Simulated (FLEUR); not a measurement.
# VS2: energy over the lowest against total spin moment, fitted and tested on a withheld row

System: VS2, 1 V and 2 S in the cell, space group P-3m1. Cell as run: a = 3.270, b = 3.270, c = 5.933 Å, angles 90.0, 90.0, 120.0°, 3 atoms. From the study “Fixed-spin-moment curve of VS2 with FLEUR”.

Method: PBE; all-electron FLAPW, Dirac cores, scalar-relativistic bands (FLEUR MaX-R8.1). Settings shared by all rows: kmax 4.36 1/bohr, hist occupations, smearing width 0.08 eV, 8×8×4 k-mesh.

The table, with one value held back:

```
total spin moment (μB a cell)  energy over the lowest (meV a cell)
                            0                                    ?
                        0.154                                 10.7
                        0.308                                  7.2
                        0.462                                  2.8
                        0.616                                  0.0
                      0.63284                                  0.0
                        0.771                                  3.0
                        0.925                                 15.3
                        1.079                                 43.6
                        1.233                                102.6
```

Fit the rows given and predict the energy over the lowest at total spin moment = 0 μB a cell.

**Law.** Time reversal makes the energy at fixed moment even in the moment, so it is expanded as a Landau series in M². In symbols, E = c0 + c2 M² + c4 M⁴ + c6 M⁶, with energy over the lowest in meV a cell.

**Fit.** Least squares on 9 rows gives c0 = 11.597, c2 = -51.704, c4 = 53.291 and c6 = 13.156.

| total spin moment (μB a cell) | computed | fit | computed − fit |
| --- | --- | --- | --- |
| 0.154 | 10.7 | 10.40 | 0.30 |
| 0.308 | 7.2 | 7.18 | 0.02 |
| 0.462 | 2.8 | 3.12 | -0.32 |
| 0.616 | 0.0 | 0.37 | -0.37 |
| 0.63284 | 0.0 | 0.28 | -0.28 |
| 0.771 | 3.0 | 2.46 | 0.54 |
| 0.925 | 15.3 | 14.61 | 0.69 |
| 1.079 | 43.6 | 44.40 | -0.80 |
| 1.233 | 102.6 | 102.39 | 0.21 |

The fit has a minimum at M = 0.648 μB a cell. Its quadratic term is negative, which makes M = 0 a maximum of the fitted curve.

**Prediction.** At total spin moment = 0 μB a cell the law predicts 11.60 meV a cell. The computed value is 12.0 meV a cell, 0.40 above the prediction. The row lies beyond the fitted rows, so this is an extrapolation. The miss is about equal to the rms residual of the fit, 0.45.

Wall times in the study that this comes from, which may hold more runs than are used here (FLEUR, SCF, VS2, 3 atoms, k-mesh 8×8×4), all on 4 MPI ranks of AMD EPYC 9R14 (Zen 4), shared host:

| level | runs | wall time |
| --- | --- | --- |
| PBE, LAPW, spin-polarised | 9 | 19 to 39 s each |
| PBE, LAPW | 1 | 17 s |

[Logs and program files are shortened in this print: banners, set-up blocks, solver, clock and traceback lines can be left out without a mark of their own.]

[Logs are printed without paths, hosts, clocks, repeated set-up lines and the standing remarks that a program may print on its own settings, such as how far it seeks lower states.]

[Hosts, paths, dates, database ids (printed as entryN), source tags and the programs' standing remarks are cut or masked in the printed files.]

[Where a cell is said to come from a database of computed structures, the database is the Materials Project.]
